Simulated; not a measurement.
# ScSi2 with a Sc vacancy: unfolded bands, part 2 of 2

Wanted: the spectral function A(k,E) of ScSi2 with a Sc vacancy along the parent's path.

DFT, PBE, plane-wave PAW, default files, scalar-relativistic.

So far. Step 2 (The host crystal): At this lattice the functional leaves a pressure of 25.2 GPa, which widens the bands against the functional's own equilibrium. Step 2 (The host crystal): The run ends at a pressure of 25.16 GPa.

### Step 4. Unfolding onto the small cell (continued)

Maxima picked by a test of local sharpness, so broad peaks and shoulders can be missing; peaks within 0.45 eV of a curve's cut are left out. Valence peaks, by row:

```
photon energy (eV)  binding energy (eV)  height (% of the maximum within 13 eV)  main shell  its share (%)
              21.2                 10.1                                   12.96       Sc 3d          61.63
              21.2                 7.75                                   12.51       Sc 3d          60.37
              21.2                  2.5                                   61.92       Sc 3d           87.4
              21.2                 1.15                                   71.66       Sc 3d          94.81
              21.2                  0.2                                     100       Sc 3d          94.82
              40.8                 10.1                                   17.94       Sc 3d          43.81
              40.8                 7.75                                   16.17       Sc 3d          45.38
              40.8                 2.55                                   64.13       Sc 3d          81.64
              40.8                 1.75                                   63.79       Sc 3d          88.12
              40.8                 1.15                                    71.5       Sc 3d          92.16
              40.8                  0.2                                     100       Sc 3d          91.97
              1487                 27.8                                    1628       Sc 3p          99.78
              1487                 11.2                                    96.7       Si 3s          88.84
              1487                10.45                                     100       Si 3s          89.24
              1487                10.25                                    99.8       Si 3s          89.28
              1487                  7.8                                   70.48       Si 3s          79.76
              1487                 4.95                                   55.49       Si 3p          50.68
              1487                 4.35                                   56.47       Si 3p          57.06
              1487                  3.2                                   54.74       Si 3p          58.45
              1487                  2.6                                   55.49       Si 3p           51.1
              1487                  1.9                                   43.51       Si 3p          42.74
              1487                 1.25                                   38.11       Si 3s          37.37
              1487                 0.25                                   62.66       Si 3s          48.91
              9252                 27.8                                   495.3       Sc 3p          99.46
              9252                11.25                                    98.6       Si 3s          93.24
              9252                 10.5                                     100       Si 3s          95.61
              9252                  7.8                                   64.29       Si 3s          93.67
              9252                 6.15                                   37.02       Si 3s          80.96
              9252                    5                                   33.08       Si 3s          66.47
              9252                  3.4                                   26.32       Si 3s          61.84
              9252                  2.6                                   27.08       Si 3s          66.09
              9252                  1.9                                   22.04       Si 3s          74.44
              9252                  0.3                                   41.89       Si 3s          78.78
```

The intensity has structure finer than the step of the table below, so its rows give means over 2 eV, whole bins alone (the curve runs from -30.0 to 1.43 eV). Peaks (eV: height): Sc L-alpha -0.3: 99.9; Si K-beta -4.0: 100.0; Si K-beta, E along x -4.4: 97.5; Si K-beta, E along y -4.2: 96.0; Si K-beta, E along z -3.0: 149.

Shapes are the site's partial DOS without matrix elements, which overweights lines from ligand s bands. The intensity by emission energy less the core level's binding energy, zero at the Fermi level; means over each step; values in % of the unpolarised maximum:

```
emission energy less the core level's binding energy (eV)  Sc L-alpha  Si K-beta  Si K-beta, E along x  Si K-beta, E along y  Si K-beta, E along z  Si L2,3
                                                      -28       0.276       2.67                  2.29                  2.54                  3.19     1.36
                                                      -26      0.0851      0.778                 0.686                 0.770                 0.876    0.304
                                                      -24      0.0498      0.318                 0.306                 0.322                 0.325    0.174
                                                      -22      0.0554      0.300                 0.304                 0.312                 0.285    0.208
                                                      -20      0.0701      0.362                 0.377                 0.384                 0.324    0.299
                                                      -18      0.0968      0.497                 0.530                 0.538                 0.423    0.496
                                                      -16       0.151      0.797                 0.873                 0.885                 0.632     1.06
                                                      -14       0.358       2.05                  2.32                  2.33                  1.49     7.73
                                                      -12        2.83       11.4                  13.6                  13.9                  6.61     73.5
                                                      -10        7.26       20.2                  25.2                  26.0                  9.28     79.5
                                                       -8        7.52       30.2                  36.7                  37.1                  16.9     53.8
                                                       -6        11.4       57.7                  61.1                  60.3                  51.7     27.7
                                                       -4        29.0       96.1                  87.6                  88.1                   112     17.0
                                                       -2        63.1       64.4                  42.6                  42.8                   108     16.0
                                                        0        49.7       23.4                  20.0                  20.7                  28.7     14.6
```

Shapes are the site's partial DOS without matrix elements, which overweights lines from ligand s bands. Emission peaks, by row:

```
                line  energy (eV)  height (%)
          Sc L-alpha       -10.05       9.042
          Sc L-alpha         -7.7       8.638
          Sc L-alpha         -2.5       60.34
          Sc L-alpha        -1.05       76.68
          Sc L-alpha        -0.25         100
           Si K-beta        -10.2       21.26
           Si K-beta        -7.75       34.01
           Si K-beta           -4         100
           Si K-beta        -0.45       38.77
Si K-beta, E along x        -10.2       27.24
Si K-beta, E along x        -7.85       41.34
Si K-beta, E along x        -4.35       97.64
Si K-beta, E along x        -0.35       34.14
Si K-beta, E along y       -10.15       28.11
Si K-beta, E along y        -7.85       42.27
Si K-beta, E along y         -4.2       96.09
Si K-beta, E along y         -0.4       35.75
Si K-beta, E along z        -2.95       149.1
             Si L2,3        -11.2       95.47
             Si L2,3        -10.5       99.33
             Si L2,3       -10.15         100
             Si L2,3         -7.8       63.09
             Si L2,3         -6.3        31.6
             Si L2,3        -4.95       22.63
             Si L2,3        -2.55       18.62
             Si L2,3        -0.25       36.63
```

Recipe: projected DOS times atomic cross section and asymmetry factor (unpolarised light, 90° from the beam), occupied states only, Fermi edge at 20 K, a Lorentzian width of 0.1 eV growing by 0.03 eV per eV of binding energy, and a resolution of 0.2 eV. Curves are cut 10 eV under the photon energy, above any shell that the free atom's threshold puts out of reach, or at the lower edge of the window: 11.2 eV at 21.2 eV, 26.6 eV at 40.8 eV, 30 eV at 1486.7 eV and 30 eV at 9251.7 eV. A star in tables and legends marks shells that hold the states left over by the projection (1.3 % of the filled ones), a stand-in for orbitals that the files don't project on. Matrix elements of the solid and inelastic losses aren't modelled, nor non-dipole terms, which matter above 3 keV.

How the area divides among the shells (%):

```
shell  21.2 eV  40.8 eV  1486.7 eV  9251.7 eV
Sc 4s      0.4      0.5        0.9        3.5
Sc 3p      0.0      0.0       77.7       56.1
Sc 3d     82.3     71.4        1.1        0.1
Si 3s      4.2     11.2       14.9       38.0
Si 3p     12.8     16.8        5.3        2.1
```

Cross sections used, in Mb an electron:

```
shell  21.2 eV  40.8 eV  1486.7 eV  9251.7 eV
Sc 4s    0.085    0.060     2.0e-4     2.8e-6
Sc 3p        -        -     0.0015     4.4e-6
Sc 3d      3.1      1.8     5.7e-5     2.4e-8
Si 3s     0.13     0.19     5.3e-4     4.8e-6
Si 3p     0.15     0.14     8.8e-5     1.4e-7
```

The largest force component on a free atom is 0.022 eV/Å, so the atoms are at rest for these settings too. At the Fermi level the DOS is 12.47 states/eV a cell, and on the broadened curves Sc 3d holds 48 % of the total there.

### Step 5. Other settings: basis.ecutwfc = "33.1 Ry"

This step: DFT, PBE, plane-wave PAW, default files, scalar-relativistic; changed: basis.ecutwfc = "33.1 Ry".

Some settings are changed to see whether the read-outs move.

Input file input.yaml:

```yaml
crystal:
  lattice:
    - [-5.49, 3.1696529779, 3.87]
    - [-5.49, 3.1696529779, -3.87]
    - [-3.66, -6.3393059558, -3.87]
  atoms:
    - { symbol: Sc, position: [0.6329618137, 0.8670381863, 0.7659236274] }
    - { symbol: Sc, position: [0.1170381863, 0.3829618137, 0.7340763726] }
    - { symbol: Sc, position: [0.27665322, 0.7261930823, 0.5504601377] }
    - { symbol: Sc, position: [0.7738069177, 0.22334678, 0.5504601377] }
    - { symbol: Sc, position: [0.375, 0.125, 0.25] }
    - { symbol: Sc, position: [0.47334678, 0.5238069177, -0.0504601377] }
    - { symbol: Sc, position: [-0.0238069177, 0.02665322, -0.0504601377] }
    - { symbol: Si, position: [0.6424641778, 0.6817345961, 0.4728774665] }
    - { symbol: Si, position: [0.1546120626, 0.1695867113, 0.4728774665] }
    - { symbol: Si, position: [0.2108239239, 0.669486357, 0.25] }
    - { symbol: Si, position: [0.919486357, -0.0391760761, 0.25] }
    - { symbol: Si, position: [0.9317345961, 0.3924641778, 0.0271225335] }
    - { symbol: Si, position: [0.4195867113, 0.9046120626, 0.0271225335] }
    - { symbol: Si, position: [0.5341867059, 0.2841867059, 0.75] }
    - { symbol: Si, position: [0.0341867059, 0.7841867059, 0.75] }
    - { symbol: Si, position: [0.8182654039, 0.8575358222, 0.4728774665] }
    - { symbol: Si, position: [0.3304132887, 0.3453879374, 0.4728774665] }
    - { symbol: Si, position: [0.5391760761, 0.580513643, 0.25] }
    - { symbol: Si, position: [0.830513643, 0.2891760761, 0.25] }
    - { symbol: Si, position: [0.1075358222, 0.5682654039, 0.0271225335] }
    - { symbol: Si, position: [0.5953879374, 0.0804132887, 0.0271225335] }
    - { symbol: Si, position: [0.7158132941, 0.4658132941, 0.75] }
    - { symbol: Si, position: [0.2158132941, 0.9658132941, 0.75] }
kpoints:
  mp_grid: { grid: [6, 6, 6] }
scf:
  occupations: { method: fermi_dirac, width: 0.05 }
  n_extra_bands: 24
hamiltonian:
  xc: pbe
  pseudopotentials: { kind: paw }
output:
  forces: true
  stress: true
  eigenstates:
    kpoints:
      - [0.0, 0.0, 0.0]
      - [-0.125, -0.125, -0.25]
      - [-0.25, -0.25, -0.5]
      - [-0.375, -0.375, 0.25]
      - [-0.5, -0.5, 0.0]
      - [-0.25, -0.25, -0.166666]
      # [... 12 more points ...]
      - [0.25, 0.25, 0.333334]
      - [0.5, -0.5, 0.166668]
    e_range: [-9.0, 4.0]
    unfold: { supercell_matrix: [[-1, 1, 1], [-1, 1, -1], [-2, -2, -1]] }
basis:
  ecutwfc: "33.1 Ry"
```

On the command line:

```sh
$ dft run input.yaml --threads 2 --pin off --max-ram 6144MiB --backend cpu --events-out ev --progress --plain --runs-dir out
```

Elapsed: 79 s, on 2 threads of Arm Neoverse V2, shared host; peak memory 1.6 GiB; 2.6 min of CPU time.

Numbers from this step:

* free energy: -25126.1027 eV
* energy at zero smearing: -25126.0519 eV

A(k,E), total over k along the path and E. Zero: Fermi level.

Ten even steps from '_' (0.01 eV⁻¹) to '@' (3.14 eV⁻¹), each cell a mean:
```
==++==----::::::::--======--**::++++++==--
%%**##++----==..--%%%%::--++::====::::==::
::--::--==....--++::::++::--==::......--::
::::::....::::--::--::--==++==--........__
....__::--....::......==@@--::##==----....
==::__..__::::----..====::##@@::..::::__..
::::::..__==__::__::::....::....__________
....::______++__::......::==++__..________
....::==::::::::____..----::----..________
**==::--**::__::::==**----..__::::______..
**++==::........::++**::______--..--__::::
__..::::..________..__::________::--**....
::==__::==______..--::..__________....::..
________________::..__..::____..__..==::::
________________..______________......==__
____::____==__..________......__==::____==
____::________----________......::______..
____________--..__________________________
____________..____________________==______
______::____..__________..________________
______________::____________________====__
______..__..______________..____________--
```
Columns: k along the path (Å⁻¹) from 0 to 5.08 (not evenly spaced); rows upwards: E (eV) from -8.7 to 2.56.

Peaks of A(k,E) at the labelled points: for each region the eleven nearest the zero at most, each over 6 % of that point's highest, and the highest may be left out; weight and spread sum the levels within three half widths or 0.3 eV, so near peaks share levels. Peaks of the spectral function, the first 40 of 66 rows:

```
point  weight on  E (eV)  A (1/eV)  weight near the peak  rms spread of levels (eV)
    Γ      total    -2.3     3.786                 1.006                      0.032
    Γ      total   -1.72     0.828                 0.328                      0.135
    Γ      total    -1.5     0.804                 0.314                      0.113
    Γ      total    -0.8     1.845                 0.474                      0.062
    Γ      total    -0.2     2.313                  0.84                      0.092
    Γ      total   -0.04     1.591                 0.922                      0.142
    Γ      total    0.24     0.566                 0.335                      0.115
    Γ      total    0.94     1.432                 0.475                      0.093
    Γ      total     1.6     1.709                 1.419                      0.137
    Γ      total    1.88     4.822                 2.019                      0.144
    Γ      total    2.04     3.454                 1.733                      0.089
    M      total   -2.34     1.377                 1.596                      0.113
    M      total    -2.1      5.38                 1.558                      0.091
    M      total   -1.38     0.361                 0.098                      0.139
    M      total   -0.74       0.6                 0.132                          0
    M      total    0.16     1.329                 0.665                      0.099
    M      total    0.34     1.627                 0.665                      0.099
    M      total    0.96     1.308                 0.359                      0.112
    M      total     1.3     1.972                 0.774                       0.11
    M      total     1.5     1.527                 0.809                       0.13
    M      total     1.9      1.35                 0.433                      0.093
    M      total    2.22     1.675                 0.623                      0.129
    K      total   -1.54     2.728                 1.383                      0.129
    K      total    -1.3     3.257                 1.383                      0.129
    K      total   -0.86     0.544                 0.093                          0
    K      total    -0.3     0.879                 0.327                      0.085
    K      total    -0.2     0.934                 0.399                      0.121
    K      total       0     0.612                 0.307                      0.133
    K      total    0.68     1.772                 0.486                      0.039
    K      total    1.12     1.001                 0.226                      0.027
    K      total    1.86     2.285                 1.073                      0.147
    K      total    2.08     1.502                 0.841                      0.138
    K      total    2.42      0.68                 0.199                      0.122
    A      total   -5.92     1.094                 0.264                          0
    A      total   -5.48     1.098                 0.295                      0.055
    A      total   -2.58     0.581                 0.176                      0.116
    A      total   -1.56     2.894                 0.776                      0.082
    A      total   -1.18     3.117                 0.779                       0.04
    A      total    -0.3      5.98                 1.838                      0.091
    A      total    0.84     2.483                 0.949                      0.122
```

Levels are drawn here with a half width of 0.08 eV, so heights of A(k,E) don't compare between steps with other widths.

The free energy moves by 0.2 meV an atom against the base run.

### Step 6. Summary of results

| Quantity | Value |
| --- | --- |
| least gap of the main run, on its meshes and path | under 0.05 eV or none |
| weight of the stored levels near the edges (6 eV each way at most) held by levels of under half a state | 75 %, in 32.2 levels a point |
| strongest listed peak within 13 eV of the zero, at 1486.7 eV | 10.4 eV binding, mostly Si 3s |
| strongest listed peak within 13 eV of the zero, at 21.2 eV | 0.2 eV binding, mostly Sc 3d |
| Sc 3d centre of the filled part | -2.87 eV (2.2 states an atom) |

In ScSi2 with a Sc vacancy, 2 % of the unfolded weight of the stored levels near the edges (6 eV each way at most) lies in levels of weight 0.8 or more, which follow one band of the small cell, and 75 % in levels under 0.5 (counting the strongest levels, 40 or so a point); close or degenerate levels can share a band's weight without a visible splitting, and the cell has no clear gap on its mesh. At 21.2 eV the valence spectrum has its highest listed peaks within 10.8 eV at 0.2 eV (Sc 3d), 1.1 eV (Sc 3d) and 2.5 eV (Sc 3d). At 1486.7 eV the valence spectrum has its highest listed peaks within 13 eV at 0.2 eV (mixed, Si 3s leading), 7.8 eV (Si 3s), 10.2 eV (Si 3s), 10.4 eV (Si 3s) and 11.2 eV (Si 3s), and the deeper Sc 3p line at 27.8 eV is higher still (without the spin–orbit splitting that a measurement shows). The shell named is the one with most of the intensity, cross sections included, not always the one with most states there. In the main run, from 1486.7 eV towards hard X-rays the Si 3s share grows by 23 points, as its cross section falls more slowly with photon energy than those of the shells it gains on. Point labels of the unfolded spectra are those of the small cell's ideal zone; band tables of other cells use their own zones, and a strained cell shifts the points a little. One cell of 23 atoms and one direction of each star were sampled; over many such cells the split levels would merge into broadened bands.

[Logs are printed without paths, hosts, clocks, repeated set-up lines and the standing remarks that a program may print on its own settings, such as how far it seeks lower states.]

[Hosts, paths, dates, database ids (printed as entryN), source tags and the programs' standing remarks are cut or masked in the printed files.]

[Maps of the electrostatic potential energy from the program leave out the sawtooth potential of an applied field or a dipole correction, so their vacuum need not be flat; work functions include it.]
